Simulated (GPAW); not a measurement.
# Optical spectrum of C, level by level

How far do the settings move the optical read-outs of C?

Program: GPAW 26.7.0. Level of theory: DFT, PBE, plane-wave PAW (GPAW data sets), scalar-relativistic, RPA, optical limit. Results are calculated unless marked as measured.

## (1) The structure

It takes space group Fd-3m (No. 227, cubic). The conventional cell has a = 3.567 Å, b = 3.567 Å, c = 3.567 Å, α = 90.00°, β = 90.00°, γ = 90.00°. C has 4 C at 1.54 Å nearest.

Coordinates:

```cif
data_structure
_symmetry_space_group_name_H-M 'P 1'
_symmetry_Int_Tables_number 1
_cell_length_a 2.5221
_cell_length_b 2.5221
_cell_length_c 2.5221
_cell_angle_alpha 60.000
_cell_angle_beta 60.000
_cell_angle_gamma 60.000
_cell_volume 11.34
loop_
_atom_site_label
_atom_site_type_symbol
_atom_site_fract_x
_atom_site_fract_y
_atom_site_fract_z
_atom_site_occupancy
C1 C 0.75000 0.75000 0.75000 1
C2 C 0.50000 0.50000 0.50000 1
```

## (2) Bands for the response

At the fixed density, many empty bands are solved on the mesh of the response, since the spectrum sums over them.

This step: DFT, PBE, plane-wave PAW (GPAW data sets), scalar-relativistic, bands at fixed density (GPAW 26.7.0).

nscf.py

```python
from ase.dft.bandgap import bandgap
from gpaw import GPAW, FermiDirac

calc = GPAW('gs.gpw').fixed_density(kpts={'size': (20, 20, 20), 'gamma': True}, nbands=20, convergence={'bands': 14},
                                    occupations=FermiDirac(0.001), txt='nscf.txt')
print('gap (eV)', bandgap(calc, output=None)[0])
print('direct gap (eV)', bandgap(calc, direct=True, output=None)[0])
print('top band over the Fermi level (eV)', min(calc.get_eigenvalues(kpt=k)[13] for k in range(len(calc.get_ibz_k_points()))) - calc.get_fermi_level())
calc.write('full.gpw', mode='all')
```

On the command line:

```sh
$ OMP_NUM_THREADS=1 python nscf.py
```

Numbers of over 12 decimals in the logs are rounded to 6 here.

The program printed:

```text
Diagonalizing LCAO Hamiltonian
Converting LCAO to pw mode
convergence criteria:
- Maximum integral of absolute [eigenst]ate change: 4e-08 eV^2 / valence electron
maximum number of iterations: 150

SCF iterations
|iter     |      energy | eigst |  dens |
|iter:   1||             | +2.92 |       |
|iter:   2||             | +1.24 |       |
|iter:   3||             | -1.07 |       |
|iter:   4||             | -2.77 |       |
|iter:   5||             | -4.93 |       |
|iter:   6||             | -6.55 |       |
|iter:   7||             | -7.81c|       |
SCF steps: 7
  __  _  _
 | _ |_)|_||  |
 |__||  | ||/\| - 26.7.0

Versions:
  Python: 3.12.14
  ASE:    3.29.0
  Numpy:  2.5.5
  Scipy:  1.18.1
  Libxc:  7.0.0

Input parameters:
  mode=PW(ecut=550.0),
  convergence={'bands': 14},
  gpts=array([14, 14, 14]),
  kpts=MonkhorstPack(size=(20, 20, 20), gamma=True),
  maxiter=150,
  nbands=20,
  occupations=Occupations(name='fermi-dirac', width=0.001, fixmagmom=False),
  parallel={},
  xc=XC(name='PBE')

--- standard output ---
gap (eV) 4.137621
direct gap (eV) 5.598950
top band over the Fermi level (eV) 25.762704
```

The job ended after 27 s (1 thread of Arm Neoverse V1, shared host; peak memory 0.17 GiB).

Read-outs, printed or worked out from the files:

```
gap on the k-mesh      : 4.138 eV
direct gap on the mesh : 5.599 eV
```

## (3) Dielectric function, RPA

Transitions between filled and empty bands, summed over the zone, give the optical response, so mesh, band count and broadening shape it.

The induced potential is part of this response.

This step: DFT, PBE, plane-wave PAW (GPAW data sets), scalar-relativistic, RPA, optical limit (GPAW 26.7.0).

df.py

```python
from gpaw.response.df import DielectricFunction

df = DielectricFunction('full.gpw', frequencies={'type': 'nonlinear', 'domega0': 0.03, 'omega2': 8},
                        ecut=70,
                        eta=0.12,
                        nbands=14,
                        txt='df.txt')
for direction in ['x']:
    df.get_dielectric_function(xc='RPA', direction=direction, filename=f'df_{direction}.csv')
```

On the command line:

```sh
$ OMP_NUM_THREADS=1 python df.py
```

The program printed:

```text
Using integrator: PointIntegrator
NonLinearFrequencyDescriptor(from 0.000 to 65.392 eV, 498 points)
Nonperiodic BCs:  [False False False]
Using integrator: PointIntegrator
NonLinearFrequencyDescriptor(from 0.000 to 65.392 eV, 498 points)
Nonperiodic BCs:  [False False False]

Calculating chi0 body with:
    Ground state adapter containing:
    Number of spins: 1
    Number of kpoints: 8000
    Number of irreducible kpoints: 256
    Number of completely occupied states: 4
    Number of partially occupied states: 4

    Linear response parametrization:
    q_c: [0.0, 0.0, 0.0]
[...]
Calculating chi0 optical extensions with:
    Ground state adapter containing:
    Number of spins: 1
    Number of kpoints: 8000
    Number of irreducible kpoints: 256
    Number of completely occupied states: 4
    Number of partially occupied states: 4

    Linear response parametrization:
    Number of frequency points: 498
    Planewave cutoff: 70.0
    Number of bands: 14
    Number of planewaves: 15
    Broadening (eta): 0.12
Integrating chi0 head and wings.

Symmetries of q_c:
    Direct symmetries (Uq -> q): 24
    Indirect symmetries (TUq -> q): 24
In total 48 allowed symmetries.

256 groups of equivalent kpoints. 96.8% reduction.

Integral kind: spectral function wings
```

Wall time 4.9 s (1 thread); peak memory 0.17 GiB.

This step gave:

- electronic dielectric constant ε∞, mean over x, y and z (by symmetry where fewer were run): 5.779
- main peak of Im epsilon, first axis: 11.54 eV

Values under the direct gap are tails of Lorentzian lines. Im ε, E ∥ x against photon energy; read off at these points:

photon energy (eV), Im ε, E ∥ x and a bar:
```
     0.00        0.0 
     0.50        0.0 
     1.00        0.0 
     1.50        0.0 
     2.00        0.0 
     2.50        0.0 
     3.00        0.0 
     3.50        0.1 
     4.00        0.1 
     4.50        0.1 
     5.00        0.2 
     5.50        0.4 #
     6.00        1.7 ##
     6.50        2.8 ####
     7.00        2.7 ###
     7.50        3.0 ####
     8.00        3.9 #####
     8.50        4.2 #####
     9.00        5.1 ######
     9.50        5.7 #######
    10.00        7.6 ##########
    10.50        9.1 ############
    11.00       20.7 ##########################
    11.50       23.5 ##############################
    12.00        9.5 ############
    12.50        7.8 ##########
    12.92       10.9 ##############
    13.00       10.3 #############
    13.50        5.6 #######
```

## (4) ALDA kernel with scissors of 2 eV

ALDA on top of RPA lets exchange and correlation respond too.

This step: DFT, PBE, plane-wave PAW (GPAW data sets), scalar-relativistic, linear-response TDDFT with the ALDA kernel, optical limit (GPAW 26.7.0).

df.py, as its differences from that of step 3:

```diff
@@ -6,4 +6,5 @@
                         nbands=14,
+                        eshift=2,
                         txt='df.txt')
 for direction in ['x']:
-    df.get_dielectric_function(xc='RPA', direction=direction, filename=f'df_{direction}.csv')
+    df.get_dielectric_function(xc='ALDA', direction=direction, filename=f'df_{direction}.csv')
```

On the command line:

```sh
$ OMP_NUM_THREADS=1 python df.py
```

The program printed:

```text
Using integrator: PointIntegrator
NonLinearFrequencyDescriptor(from 0.000 to 65.392 eV, 498 points)
Nonperiodic BCs:  [False False False]
Using integrator: PointIntegrator
NonLinearFrequencyDescriptor(from 0.000 to 65.392 eV, 498 points)
Nonperiodic BCs:  [False False False]

Calculating chi0 body with:
    Ground state adapter containing:
    Number of spins: 1
    Number of kpoints: 8000
    Number of irreducible kpoints: 256
    Number of completely occupied states: 4
    Number of partially occupied states: 4

    Linear response parametrization:
    q_c: [0.0, 0.0, 0.0]
[...]
Calculating chi0 optical extensions with:
    Ground state adapter containing:
    Number of spins: 1
    Number of kpoints: 8000
    Number of irreducible kpoints: 256
    Number of completely occupied states: 4
    Number of partially occupied states: 4

    Linear response parametrization:
    Number of frequency points: 498
    Planewave cutoff: 70.0
    Number of bands: 14
    Number of planewaves: 15
    Broadening (eta): 0.12
Integrating chi0 head and wings.

Symmetries of q_c:
    Direct symmetries (Uq -> q): 24
    Indirect symmetries (TUq -> q): 24
In total 48 allowed symmetries.

256 groups of equivalent kpoints. 96.8% reduction.

Integral kind: spectral function wings
```

The job ended after 5.1 s (1 thread; peak memory 0.2 GiB).

This step gave:

- electronic dielectric constant ε∞, mean over x, y and z (by symmetry where fewer were run): 5.100
- main peak of Im epsilon, first axis: 13.52 eV

The Im ε has structure finer than the step of the table below, so its rows give means over 0.5 eV, whole bins alone (the curve runs from 0 to 14.0 eV). Peaks (eV: height): base run 11.56: 24.2, 12.92: 10.9; ALDA kernel with scissors of 2 eV 13.51: 24.1.

The runs together. Table of Im ε by photon energy; means over each step:

```csv
photon energy (eV),base run,ALDA kernel with scissors of 2 eV
0.5,0.00520,0.00298
1.0,0.0106,0.00603
1.5,0.0164,0.00922
2.0,0.0230,0.0126
2.5,0.0306,0.0164
3.0,0.0400,0.0206
3.5,0.0523,0.0254
4.0,0.0696,0.0312
4.5,0.0975,0.0382
5.0,0.158,0.0471
5.5,0.490,0.0590
6.0,1.62,0.0762
6.5,2.52,0.104
7.0,2.78,0.166
7.5,3.33,0.509
8.0,3.80,1.66
8.5,4.31,2.59
9.0,5.07,2.85
9.5,5.80,3.41
10.0,7.66,3.89
10.5,9.91,4.41
11.0,18.8,5.20
11.5,20.5,5.93
12.0,9.99,7.83
12.5,8.13,10.1
13.0,9.69,19.2
13.5,5.85,20.5
```

ε∞ goes from 5.78 to 5.10, at about the same cost with the bands' step included (this step alone took 5.1 s, against 4.9 s). Kernel and scissors change together here, so their effects are mixed.

## (5) What came out

- electronic dielectric constant ε∞, mean over x, y and z (by symmetry where fewer were run) (RPA): 5.78
- main peak of Im epsilon, first axis: 11.5 eV

In words: ε∞ moves in “ALDA kernel with scissors of 2 eV” (-12 %). On the mesh the gap is 4.14 eV and the least direct gap 5.60 eV, so on this mesh the band edges lie at different points. In the base spectrum excitons and phonon-assisted transitions are missing; PBE gaps are as a rule too small, which pulls the onset down and ε∞ up. The sum runs over mesh points, so small or evenly spaced maxima can still be ripples of the mesh.

[Machine, clock and banner lines and Python warnings are left out of the logs.]

[Logs are printed without paths, hosts, clocks, repeated set-up lines and the standing remarks that a program may print on its own settings, such as how far it seeks lower states.]

[Hosts, paths, dates, database ids (printed as entryN), source tags and the programs' standing remarks are cut or masked in the printed files.]
